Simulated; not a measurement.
## I_C in SiC (F-43m), charge 0

One charge state (0) of a substitutional impurity in SiC (F-43m), run in a cell of 54 host atoms with 1 C taken out and 1 I put in.

Program: an electronic-structure code. Level of theory: plane-wave PAW DFT, r2SCAN; relaxation and single points of a defect supercell. Results are calculated unless marked as measured.

## (1) The starting structure

The cell holds 54 atoms: 27 Si, 26 C and 1 I. Cell: a = 9.242 Å, b = 9.242 Å, c = 9.242 Å, α = 60.0°, β = 60.0°, γ = 60.0°. It derives from SiC (space group F-43m). Nearest the centre at fractional (0.417, 0.417, 0.417): I28 at 0.00 Å, Si29 at 1.89 Å, Si33 at 1.89 Å, Si45 at 1.89 Å, Si27 at 1.89 Å, C46 at 3.08 Å, C34 at 3.08 Å, C16 at 3.08 Å.

The host's dielectric constants go in as inputs: 7.06 for the electrons alone, 10.43 with the ions, computed on the host (DFPT, PBEsol, on the r2SCAN cell), and a cell off the functional's own equilibrium shifts the ionic part.

The cell's shortest repeat is 9.2 Å.

Spin is on, and the cell's moment is fixed at 1 μB.

## (2) Geometry, r2SCAN

Random displacements of about 0.05 Å break the site symmetry at the start, so that the relaxation can reach a distorted minimum if there is one. Forces are taken on a 2×2×2 shifted mesh. The electron count is odd, so at least one spin is unpaired; this run locks the moment at 1 μB.

The input, q0_M1.relax/input.yaml:

```yaml
crystal:
  lattice:
    - [0.0, 6.53488873, 6.53488873]
    - [6.53488873, 0.0, 6.53488873]
    - [6.53488873, 6.53488873, 0.0]
  atoms:
    - { symbol: Si, position: [0.0, 0.0, 0.0] }
    - { symbol: C, position: [0.08333333, 0.08333333, 0.08333333] }
    - { symbol: Si, position: [0.0, 0.0, 0.33333333] }
    - { symbol: C, position: [0.08333333, 0.08333333, 0.41666667] }
    - { symbol: Si, position: [0.0, 0.0, 0.66666667] }
    - { symbol: C, position: [0.08333333, 0.08333333, 0.75] }
    - { symbol: Si, position: [0.0, 0.33333333, 0.0] }
    - { symbol: C, position: [0.08333333, 0.41666667, 0.08333333] }
    - { symbol: Si, position: [0.0, 0.33333333, 0.33333333] }
    - { symbol: C, position: [0.08333333, 0.41666667, 0.41666667] }
    - { symbol: Si, position: [0.0, 0.33333333, 0.66666667] }
    - { symbol: C, position: [0.08333333, 0.41666667, 0.75] }
    - { symbol: Si, position: [0.0, 0.66666667, 0.0] }
    - { symbol: C, position: [0.08333333, 0.75, 0.08333333] }
    - { symbol: Si, position: [0.0, 0.66666667, 0.33333333] }
    - { symbol: C, position: [0.08333333, 0.75, 0.41666667] }
    - { symbol: Si, position: [0.0, 0.66666667, 0.66666667] }
    - { symbol: C, position: [0.08333333, 0.75, 0.75] }
    - { symbol: Si, position: [0.33333333, 0.0, 0.0] }
    - { symbol: C, position: [0.41666667, 0.08333333, 0.08333333] }
    - { symbol: Si, position: [0.33333333, 0.0, 0.33333333] }
    - { symbol: C, position: [0.41666667, 0.08333333, 0.41666667] }
    - { symbol: Si, position: [0.33333333, 0.0, 0.66666667] }
    - { symbol: C, position: [0.41666667, 0.08333333, 0.75] }
    - { symbol: Si, position: [0.33333333, 0.33333333, 0.0] }
    - { symbol: C, position: [0.41666667, 0.41666667, 0.08333333] }
    - { symbol: Si, position: [0.33333333, 0.33333333, 0.33333333] }
    - { symbol: I, position: [0.41666667, 0.41666667, 0.41666667] }
    - { symbol: Si, position: [0.33333333, 0.33333333, 0.66666667] }
    - { symbol: C, position: [0.41666667, 0.41666667, 0.75] }
    - { symbol: Si, position: [0.33333333, 0.66666667, 0.0] }
    - { symbol: C, position: [0.41666667, 0.75, 0.08333333] }
    - { symbol: Si, position: [0.33333333, 0.66666667, 0.33333333] }
    - { symbol: C, position: [0.41666667, 0.75, 0.41666667] }
    - { symbol: Si, position: [0.33333333, 0.66666667, 0.66666667] }
    - { symbol: C, position: [0.41666667, 0.75, 0.75] }
    - { symbol: Si, position: [0.66666667, 0.0, 0.0] }
    - { symbol: C, position: [0.75, 0.08333333, 0.08333333] }
    - { symbol: Si, position: [0.66666667, 0.0, 0.33333333] }
    - { symbol: C, position: [0.75, 0.08333333, 0.41666667] }
    - { symbol: Si, position: [0.66666667, 0.0, 0.66666667] }
    - { symbol: C, position: [0.75, 0.08333333, 0.75] }
    - { symbol: Si, position: [0.66666667, 0.33333333, 0.0] }
    - { symbol: C, position: [0.75, 0.41666667, 0.08333333] }
    - { symbol: Si, position: [0.66666667, 0.33333333, 0.33333333] }
    - { symbol: C, position: [0.75, 0.41666667, 0.41666667] }
    - { symbol: Si, position: [0.66666667, 0.33333333, 0.66666667] }
    - { symbol: C, position: [0.75, 0.41666667, 0.75] }
    - { symbol: Si, position: [0.66666667, 0.66666667, 0.0] }
    - { symbol: C, position: [0.75, 0.75, 0.08333333] }
    - { symbol: Si, position: [0.66666667, 0.66666667, 0.33333333] }
    - { symbol: C, position: [0.75, 0.75, 0.41666667] }
    - { symbol: Si, position: [0.66666667, 0.66666667, 0.66666667] }
    - { symbol: C, position: [0.75, 0.75, 0.75] }
  host:
    repeats: [3, 3, 3]
    atoms:
      - { symbol: Si, position: [0.0, 0.0, 0.0] }
      - { symbol: C, position: [0.25, 0.25, 0.25] }
basis:
  ecutwfc: 500
  xc_grid: 2
hamiltonian:
  xc: r2scan
  pseudopotentials: { kind: paw, paw: { folder: soft_1 } }
kpoints:
  mp_grid: { grid: [2, 2, 2], shift: [0.5, 0.5, 0.5] }
magnetization:
  spin_polarized: true
  initial_magnetization: 1
  spin_locking: { lock_magnetization: hard }
scf:
  occupations: { method: fixed }
  max_iter: 80
output:
  forces: true
  charged_corrections:
    epsilon: 7.06
    static_epsilon: 10.43
    defect_position: [0.416667, 0.416667, 0.416667]
relax:
  f_tol: 0.02
  max_steps: 80
  random_displacement: { amplitude: 0.05, seed: 896 }
checkpoint:
  write: "../q0_M1.relax.run"
  compress: false
  write_wavefunctions: true
  write_every: 100000
```

Launch:

```console
$ dft run input.yaml --threads 4 --pin off --max-ram 7536MiB --backend cpu --events-out ev --progress --plain --runs-dir out
```

Numbers of over 12 decimals in the logs are rounded to 6 here.

What it wrote:

```text
[... repeated set-up lines and file paths are left out, and long positions are rounded to six places ...]
Warning: This run holds its total moment fixed (magnetization.spin_locking.lock_magnetization: hard) and mixes its density by anderson or broyden (scf.mixing.algorithm, typed or taken by auto). [...]
Engine: dft, aarch64-unknown-linux-gnu
Pseudopotentials: kind: paw
Pseudopotential: Si, paw, valence charge 4, recommended cutoff 500 eV (meta_gga), soft_1/Si.paw
Pseudopotential: C, paw, valence charge 4, recommended cutoff 500 eV (meta_gga), soft_1/C.paw
Pseudopotential: I, paw, valence charge 17, recommended cutoff 500 eV (meta_gga), soft_1/I.paw
Functional definition: r2SCAN
  parameter k0 = 0.174
  parameter k1 = 0.065
  parameter a1 = 4.9479
  exchange = r2scan_x(k0 = k0, k1 = k1, a1 = a1)
  correlation = r2scan_c
Crystal: 54 atoms, lattice volume = 558.142 Å³
Basis set: ecut = 500 eV, 14163 PW (Γ), exchange–correlation on 144×144×144 points (8 copies of the dense FFT grid, shifted against one another)
Bands: 169, of which v1, the nominal top of the filled ones, is band 115 counted from 1 (114 counted from 0)
Symmetry: 1 space group operations
k-points: 4 of 8 (time reversal used)
Non-local potential: Si, projectors of the file, l = 0: 2, l = 1: 2, l = 2: 1
Non-local potential: C, projectors of the file, l = 0: 2, l = 1: 2, l = 2: 1
Non-local potential: I, projectors of the file, l = 0: 2, l = 1: 2, l = 2: 2, l = 3: 1
PAW form: soft (Blöchl's): semilocal exchange-correlation on the pseudo side does not see the compensation charge
PAW frozen core: Si, regenerated for the run's functional (the file was generated under x = pbe(κ = 0.804, μ = 0.219515), c = pbe(β = 0.066725))
PAW frozen core: C, regenerated for the run's functional (the file was generated under x = pbe(κ = 0.804, μ = 0.219515), c = pbe(β = 0.066725))
PAW frozen core: I, regenerated for the run's functional (the file was generated under x = pbe(κ = 0.804, μ = 0.219515), c = pbe(β = 0.066725))
PAW one-centre angular grid: Si, 302 points (default); XC on 160 Gauss nodes
PAW one-centre angular grid: C, 302 points (default); XC on 219 of its mesh's 2255 points in the sphere
PAW one-centre angular grid: I, 590 points (default); XC on 160 Gauss nodes
Initial density: superposition of atomic densities (chi_scale 0.1, normalization cell, long waves kept (reshape's long-wave potential 0.15 eV rms))
Starting moments: Σ|m| = 1 μB on 54 of 54 sites
Initial wavefunctions: pseudopotential atomic-orbital guess
Functional: x = r2scan, c = r2scan; τ floored in thin density (d = 2e-4 eV/Å³)
SCF iter   1: F=—  HF=-31355.574698 eV  |F-HF|=—  |Δ(HF+E_count)|=         —  Δρ=7.36e-2 (↑7.26e-2 ↓7.36e-2)  dr2=1.73e2  dr2_τ=3.78e0  dr2_m=4.50e-3  M=1.000 μB ∫|m|=1.000 μB  β_m=1.20  ethr=3.10e-3  ⟨swp⟩=5.2  Hψ=4670  notcnv=0  defer=414
preconditioner: auto → Resta (q_TF=auto, 2.352 Å⁻¹)  ε∞=3.9  [insulator: Δε(μ)=0.096 eV  Ē_g=13.742 eV  n_scr=112 (ndim 8)  ℏωp=23.3 eV  f_vac=0.000  ε∞_Penn≈3.9]
spin=Collinear: Resta preconditioning applied to the charge; magnetization (m = ρ↑ − ρ↓) channel mixes plain (no charge-response kernel on spin).
SCF iter   2: F=—  HF=-31322.531951 eV  |F-HF|=—  |Δ(HF+E_count)|=    3.30e1  Δρ=4.27e-2 (↑4.26e-2 ↓4.27e-2)  dr2=5.55e1  dr2_τ=2.00e-1  dr2_m=4.65e-3  M=1.000 μB ∫|m|=1.029 μB  β_m=1.20  ethr=3.10e-3  ⟨swp⟩=4.9  Hψ=2425  notcnv=0  defer=410  κ⁻¹=1.0e0(r=1)
SCF iter   3: F=—  HF=-31311.712946 eV  |F-HF|=—  |Δ(HF+E_count)|=    1.08e1  Δρ=1.61e-2 (↑1.61e-2 ↓1.60e-2)  dr2=4.08e0  dr2_τ=1.80e-2  dr2_m=1.40e-3  M=1.000 μB ∫|m|=1.128 μB  β_m=1.20  ethr=3.10e-3  ⟨swp⟩=5.8  Hψ=2823  notcnv=0  defer=412  κ⁻¹=5.1e-2(r=2)
SCF iter   4: F=—  HF=-31312.066172 eV  |F-HF|=—  |Δ(HF+E_count)|=   3.53e-1  Δρ=1.12e-2 (↑1.11e-2 ↓1.12e-2)  dr2=1.77e0  dr2_τ=7.85e-3  dr2_m=1.05e-4  M=1.000 μB ∫|m|=1.122 μB  β_m=1.20  ethr=1.78e-3  ⟨swp⟩=2.5  Hψ=1790  notcnv=0  defer=418  κ⁻¹=4.2e-3(r=3)
SCF iter   5: F=—  HF=-31312.361373 eV  |F-HF|=—  |Δ(HF+E_count)|=   2.95e-1  Δρ=1.83e-3 (↑1.80e-3 ↓1.83e-3)  dr2=1.20e-1  dr2_τ=6.74e-4  dr2_m=4.99e-4  M=1.000 μB ∫|m|=1.121 μB  β_m=1.20  ethr=7.71e-4  ⟨swp⟩=4.1  Hψ=1908  notcnv=0  defer=419  κ⁻¹=1.2e-4(r=4)
SCF iter   6: F=—  HF=-31312.362485 eV  |F-HF|=—  |Δ(HF+E_count)|=   1.11e-3  Δρ=1.32e-3 (↑1.27e-3 ↓1.32e-3)  dr2=3.13e-2  dr2_τ=2.60e-4  dr2_m=1.28e-4  M=1.000 μB ∫|m|=1.118 μB  β_m=1.20  ethr=5.25e-5  ⟨swp⟩=5.1  Hψ=2198  notcnv=0  defer=420  κ⁻¹=8.8e-5(r=5)
SCF iter   7: F=—  HF=-31312.361281 eV  |F-HF|=—  |Δ(HF+E_count)|=   1.20e-3  Δρ=4.72e-4 (↑4.72e-4 ↓4.67e-4)  dr2=3.67e-3  dr2_τ=2.98e-5  dr2_m=1.76e-5  M=1.000 μB ∫|m|=1.110 μB  β_m=1.20  ethr=1.36e-5  ⟨swp⟩=3.2  Hψ=1782  notcnv=0  defer=420  κ⁻¹=1.1e-5(r=6)
SCF iter   8: F=—  HF=-31312.361605 eV  |F-HF|=—  |Δ(HF+E_count)|=   3.24e-4  Δρ=2.47e-4 (↑2.40e-4 ↓2.47e-4)  dr2=8.59e-4  dr2_τ=4.61e-6  dr2_m=4.34e-6  M=1.000 μB ∫|m|=1.113 μB  β_m=1.20  ethr=1.60e-6  ⟨swp⟩=2.5  Hψ=2104  notcnv=0  defer=420  κ⁻¹=3.9e-6(r=7)
SCF iter   9: F=—  HF=-31312.361909 eV  |F-HF|=—  |Δ(HF+E_count)|=   3.04e-4  Δρ=5.65e-5 (↑5.23e-5 ↓5.65e-5)  dr2=4.01e-5  dr2_τ=2.67e-7  dr2_m=2.26e-6  M=1.000 μB ∫|m|=1.114 μB  β_m=1.20  ethr=3.75e-7  ⟨swp⟩=2.6  Hψ=1862  notcnv=0  defer=420  κ⁻¹=3.5e-7(r=8)
SCF iter  10: F=—  HF=-31312.361936 eV  |F-HF|=—  |Δ(HF+E_count)|=   2.66e-5  Δρ=2.64e-5 (↑2.61e-5 ↓2.64e-5)  dr2=1.39e-5  dr2_τ=5.30e-8  dr2_m=8.59e-8  M=1.000 μB ∫|m|=1.112 μB  β_m=1.20  ethr=4.37e-9  ⟨swp⟩=6.5  Hψ=4646  notcnv=0  κ⁻¹=1.7e-7(r=8)
SCF iter  11: F=—  HF=-31312.361935 eV  |F-HF|=—  |Δ(HF+E_count)|=   7.09e-7  Δρ=1.21e-5 (↑1.21e-5 ↓1.13e-5)  dr2=2.35e-6  dr2_τ=1.56e-8  dr2_m=1.10e-7  M=1.000 μB ∫|m|=1.112 μB  β_m=1.20  ethr=4.37e-9  ⟨swp⟩=5.4  Hψ=4106  notcnv=0  κ⁻¹=7.3e-7(r=8)
SCF iter  12: F=-31312.361936 eV  HF=-31312.361936 eV  |F-HF|=2.60e-8  |Δ(HF+E_count)|=   9.56e-7  Δρ=4.81e-6 (↑4.81e-6 ↓4.61e-6)  dr2=4.46e-7  dr2_τ=3.06e-9  dr2_m=9.22e-9  M=1.000 μB ∫|m|=1.112 μB  ethr=1.03e-9  ⟨swp⟩=4.6  Hψ=3627  notcnv=0
SCF 1 converged in 12 iterations: F = -31312.361936 eV  dr2 = 4.46e-7
  greatest PAW one-centre occupation: 1.000 electrons in one spin orbital (limit 2), on the I atom at site 27 (counted from 0), in its partial waves of l = 2
relax step   1: F+E_penalty+E_count = -31312.36193578 eV  Δ(F+E_penalty+E_count) = +0.000e0 eV  max|allowed force component| = 1.497e1 eV/Å  Δτ_max = 0.0000 Å  (12 SCF iters, dr2 threshold 1.00e-5 eV, accepted)
[... the SCF cycles and remarks between the steps are left out from here to the last step ...]
[...]
relax step  16: F+E_penalty+E_count = -31331.88137680 eV  Δ(F+E_penalty+E_count) = -2.853e-3 eV  max|allowed force component| = 5.517e-2 eV/Å  Δτ_max = 0.0158 Å  (11 SCF iters, accepted)
relax step  17: F+E_penalty+E_count = -31331.86191464 eV  Δ(F+E_penalty+E_count) = +1.946e-2 eV  max|allowed force component| = 2.485e-1 eV/Å  Δτ_max = 0.0526 Å  (10 SCF iters, dr2 threshold 1.18e-6 eV, rejected (line search))
relax step  18: F+E_penalty+E_count = -31331.88174701 eV  Δ(F+E_penalty+E_count) = -3.702e-4 eV  max|allowed force component| = 2.798e-2 eV/Å  Δτ_max = 0.0055 Å  (12 SCF iters, accepted)
SCF iter   1: F=—  HF=-31331.882025 eV  |F-HF|=—  |Δ(HF+E_count)|=         —  Δρ=4.61e-5 (↑4.61e-5 ↓4.37e-5)  dr2=6.72e-5  dr2_τ=9.26e-6  dr2_m=2.23e-7  M=1.000 μB ∫|m|=1.263 μB  β_m=1.20  ethr=3.94e-7  ⟨swp⟩=5.0  Hψ=2680  notcnv=0  defer=420
SCF iter   2: F=—  HF=-31331.881821 eV  |F-HF|=—  |Δ(HF+E_count)|=   2.05e-4  Δρ=3.21e-5 (↑3.21e-5 ↓3.13e-5)  dr2=2.81e-5  dr2_τ=2.81e-8  dr2_m=1.08e-8  M=1.000 μB ∫|m|=1.263 μB  β_m=1.20  ethr=2.94e-8  ⟨swp⟩=2.6  Hψ=2312  notcnv=0  defer=420  κ⁻¹=1.0e0(r=1)
SCF iter   3: F=—  HF=-31331.881816 eV  |F-HF|=—  |Δ(HF+E_count)|=   4.60e-6  Δρ=1.67e-5 (↑1.59e-5 ↓1.67e-5)  dr2=5.85e-6  dr2_τ=9.69e-9  dr2_m=1.41e-8  M=1.000 μB ∫|m|=1.263 μB  β_m=1.20  ethr=1.23e-8  ⟨swp⟩=3.0  Hψ=1876  notcnv=0  defer=420  κ⁻¹=1.6e-1(r=2)
SCF iter   4: F=—  HF=-31331.881816 eV  |F-HF|=—  |Δ(HF+E_count)|=   1.54e-8  Δρ=7.45e-6 (↑6.78e-6 ↓7.45e-6)  dr2=9.50e-7  dr2_τ=2.30e-9  dr2_m=1.63e-8  M=1.000 μB ∫|m|=1.263 μB  β_m=1.20  ethr=2.56e-9  ⟨swp⟩=2.0  Hψ=1876  notcnv=0  defer=420  κ⁻¹=9.8e-3(r=3)
SCF iter   5: F=—  HF=-31331.881816 eV  |F-HF|=—  |Δ(HF+E_count)|=   4.56e-7  Δρ=2.87e-6 (↑2.70e-6 ↓2.87e-6)  dr2=1.57e-7  dr2_τ=3.98e-10  dr2_m=1.83e-9  M=1.000 μB ∫|m|=1.264 μB  β_m=1.20  ethr=4.15e-10  ⟨swp⟩=3.0  Hψ=1847  notcnv=0  defer=420  κ⁻¹=8.3e-4(r=4)
SCF iter   6: F=—  HF=-31331.881816 eV  |F-HF|=—  |Δ(HF+E_count)|=   5.82e-8  Δρ=1.26e-6 (↑1.16e-6 ↓1.26e-6)  dr2=2.90e-8  dr2_τ=8.79e-11  dr2_m=6.85e-10  M=1.000 μB ∫|m|=1.264 μB  β_m=1.20  ethr=4.37e-11  ⟨swp⟩=5.0  Hψ=4056  notcnv=0  κ⁻¹=3.2e-4(r=5)
SCF iter   7: F=-31331.881816 eV  HF=-31331.881816 eV  |F-HF|=1.29e-9  |Δ(HF+E_count)|=   1.08e-8  Δρ=5.40e-7 (↑5.40e-7 ↓5.29e-7)  dr2=5.36e-9  dr2_τ=1.93e-11  dr2_m=1.13e-10  M=1.000 μB ∫|m|=1.264 μB  ethr=1.27e-11  ⟨swp⟩=4.0  Hψ=3309  notcnv=0
SCF 19 converged in 7 iterations: F = -31331.881816 eV  dr2 = 5.36e-9
relax step  19: F+E_penalty+E_count = -31331.88181648 eV  Δ(F+E_penalty+E_count) = -6.947e-5 eV  max|allowed force component| = 5.107e-3 eV/Å  Δτ_max = 0.0021 Å  (7 SCF iters, accepted)
NSCF: frozen V_eff on 4 k-points
the band table was solved once a step of the walk had ended and its energy, with any forces and stress, was formed, with the checks that follow a solve (8014 applications of the Hamiltonian). They found nothing against the state; [...]
iter 1 solved again at ethr=2.34e-12 eV; its pass at ethr=3.10e-3 eV (dr2=5.37e-9 eV) is discarded
SCF iter   1: F=—  HF=-31331.881816 eV  |F-HF|=—  |Δ(HF+E_count)|=         —  Δρ=5.41e-7 (↑5.41e-7 ↓5.28e-7)  dr2=5.37e-9  dr2_τ=1.93e-11  dr2_m=1.13e-10  M=1.000 μB ∫|m|=1.264 μB  β_m=1.20  ethr=2.34e-12  ⟨swp⟩=2.0  Hψ=4651  notcnv=0
SCF iter   2: F=-31331.881816 eV  HF=-31331.881816 eV  |F-HF|=8.51e-10  |Δ(HF+E_count)|=   1.30e-9  Δρ=4.01e-7 (↑4.01e-7 ↓3.95e-7)  dr2=3.10e-9  dr2_τ=8.56e-12  dr2_m=1.34e-11  M=1.000 μB ∫|m|=1.264 μB  ethr=2.34e-12  ⟨swp⟩=3.0  Hψ=2309  notcnv=0
SCF 20 converged in 2 iterations: F = -31331.881816 eV  dr2 = 3.10e-9
NSCF: frozen V_eff on 4 k-points
the band table was solved once a step of the walk had ended and its energy, with any forces and stress, was formed, with the checks that follow a solve (5133 applications of the Hamiltonian). They found nothing against the state; [...]
SCF converged after 2 iterations
Stability not checked: this state was not tested for a lower state beside it, because the mixer in use, unlike msr1, does not test its closes by its own steps (another_mixer; see scf.mixing.algorithm and scf.lower_state_search)
Magnetization: 1.0000 μB (115.0000 up, 114.0000 down)
Absolute magnetization: 1.2672 μB (∫|ρ↑−ρ↓|, with the PAW one-centre terms)
Spin contamination: 0.0726 ħ² per cell (⟨S²⟩ above its minimum at these occupations)
Per-site moments (μB) at R_I (Å): [(0.000393114, 0.774614), (0.00550376, 0.774614), (0.00629397, 0.768803), [... 51 left out ...]
Free energy (F): -31331.881816 eV
Harris-Foulkes:  -31331.881816 eV  (|F-HF|=8.51e-10)
Internal energy: -31331.881816 eV  (E = F + TS)
E sigma→0 (E₀):  -31331.881816 eV
Fermi energy:    12.164422 (↑ 12.164422, ↓ 11.867784) eV
--- Per-component energies (eV) ---
  E_band       = 444.598417
  E_kinetic    = 3724.766468
  E_local      = -4602.284638  (includes V_loc(G=0)·N_el)
  E_nonlocal   = 1288.740250
  E_hartree    = 1863.659018
  E_xc         = -2807.473383
  E_vxc        = -3256.750966  (∫ρ·V_xc dr)
  E_paw        = -21444.660979  (= ΣΔE_a)
  E_vpaw       = -589.945297  (= ΣTr[D̂ρ^β])
  E_aug_tail   = -0.000249  (compensation charges beyond the density's cutoff)
  E_vtau       = 152.754153  (kinetic-family band-sum trace: ∫τ·v_τ [+ j·A + Jᵃ·Aᵃ] dr)
  E_ewald      = -9351.993581
  E_core_change = -2.634724  (= ΣΔE_core)
  E_smearing   = -0.000000  (= −TS)
  E_closure    = 0.000000  (closes the sum)
  Σ components = -31331.881816   (vs F -31331.881816, Δ=0.00e0)
--- Forces (eV/Å), atoms counted from 1 ---
  atom   1  Si     0.00049464     0.00049811     0.00060505
  atom   2  C      0.00081932    -0.00110193    -0.00149779
  [... 9 atoms left out ...]
  atom  12  C     -0.00200397    -0.00129300     0.00016728
  [... 3 atoms left out ...]
  atom  16  C     -0.00079271    -0.00041553    -0.00133694
  [... 10 atoms left out ...]
  atom  27  Si     0.00508904     0.00213084     0.00089928
  atom  28  I     -0.00023850    -0.00235111    -0.00203821
  atom  29  Si     0.00129922    -0.00413572     0.00120315
  atom  30  C     -0.00129114    -0.00123904     0.00114897
  [... 2 atoms left out ...]
  atom  33  Si     0.00166531     0.00221972    -0.00241736
  atom  34  C     -0.00020493    -0.00046305    -0.00077517
  [... 10 atoms left out ...]
  atom  45  Si     0.00347470    -0.00024919    -0.00217233
  atom  46  C      0.00131958     0.00079317     0.00099318
  [... 8 atoms left out ...]
  max |Σ_I F_I| component: 1.08e-3 eV/Å
--- Band table (eV; the first three rows and the last of 8) ---
  k-point 0 ↑: bands = ["-37.0311", "-37.0179", "-36.9800", "-36.9779", [... 161 left out ...] "18.6584", "18.8399", "18.8411", "18.9495"]
  k-point 1 ↑: bands = ["-37.0311", "-37.0179", "-36.9800", "-36.9779", [... 161 left out ...] "18.6189", "18.7002", "18.7181", "18.8194"]
  [... further k-points left out ...]
--- Relaxed structure (19 steps of the walk, 17 accepted, 0 SCFs on fresh bases) ---
  F+E_penalty+E_count = -31331.88181648 eV   max|allowed force component| = 5.107e-3 eV/Å
  atoms:
    - { symbol: Si, position: [-0.000171, -5.123793902399411e-5, 7.222296268987282e-6] }
    - { symbol: C, position: [0.081789, 0.084883, 0.081964] }
    [... 9 atoms left out ...]
    - { symbol: C, position: [0.079081, 0.417128, 0.753577] }
    [... 3 atoms left out ...]
    - { symbol: C, position: [0.076049, 0.751799, 0.419923] }
    [... 10 atoms left out ...]
    - { symbol: Si, position: [0.304558, 0.302939, 0.304711] }
    - { symbol: I, position: [0.410135, 0.421958, 0.410316] }
    - { symbol: Si, position: [0.315160, 0.313006, 0.725955] }
    - { symbol: C, position: [0.417712, 0.416966, 0.754829] }
    [... 2 atoms left out ...]
    - { symbol: Si, position: [0.306416, 0.749362, 0.306573] }
    - { symbol: C, position: [0.419438, 0.752467, 0.419610] }
    [... 10 atoms left out ...]
    - { symbol: Si, position: [0.725773, 0.313025, 0.315314] }
    - { symbol: C, position: [0.754628, 0.416969, 0.417890] }
    [... 8 atoms left out ...]
```

It took 32 min on 4 threads of Arm Neoverse V1, shared host; peak memory 3.4 GiB.

(Continued in part 2 of 2.)

[Logs are printed without paths, hosts, clocks, repeated set-up lines and the standing remarks that a program may print on its own settings, such as how far it seeks lower states.]

[Hosts, paths, dates, database ids (printed as entryN), source tags and the programs' standing remarks are cut or masked in the printed files.]

[A defect's name tells the site on which it was built; relaxed atoms can leave that site.]

[For some hosts the program warned that the k-mesh of the response run may be too coarse for force constants and the static dielectric constant; such warnings are not shown here.]
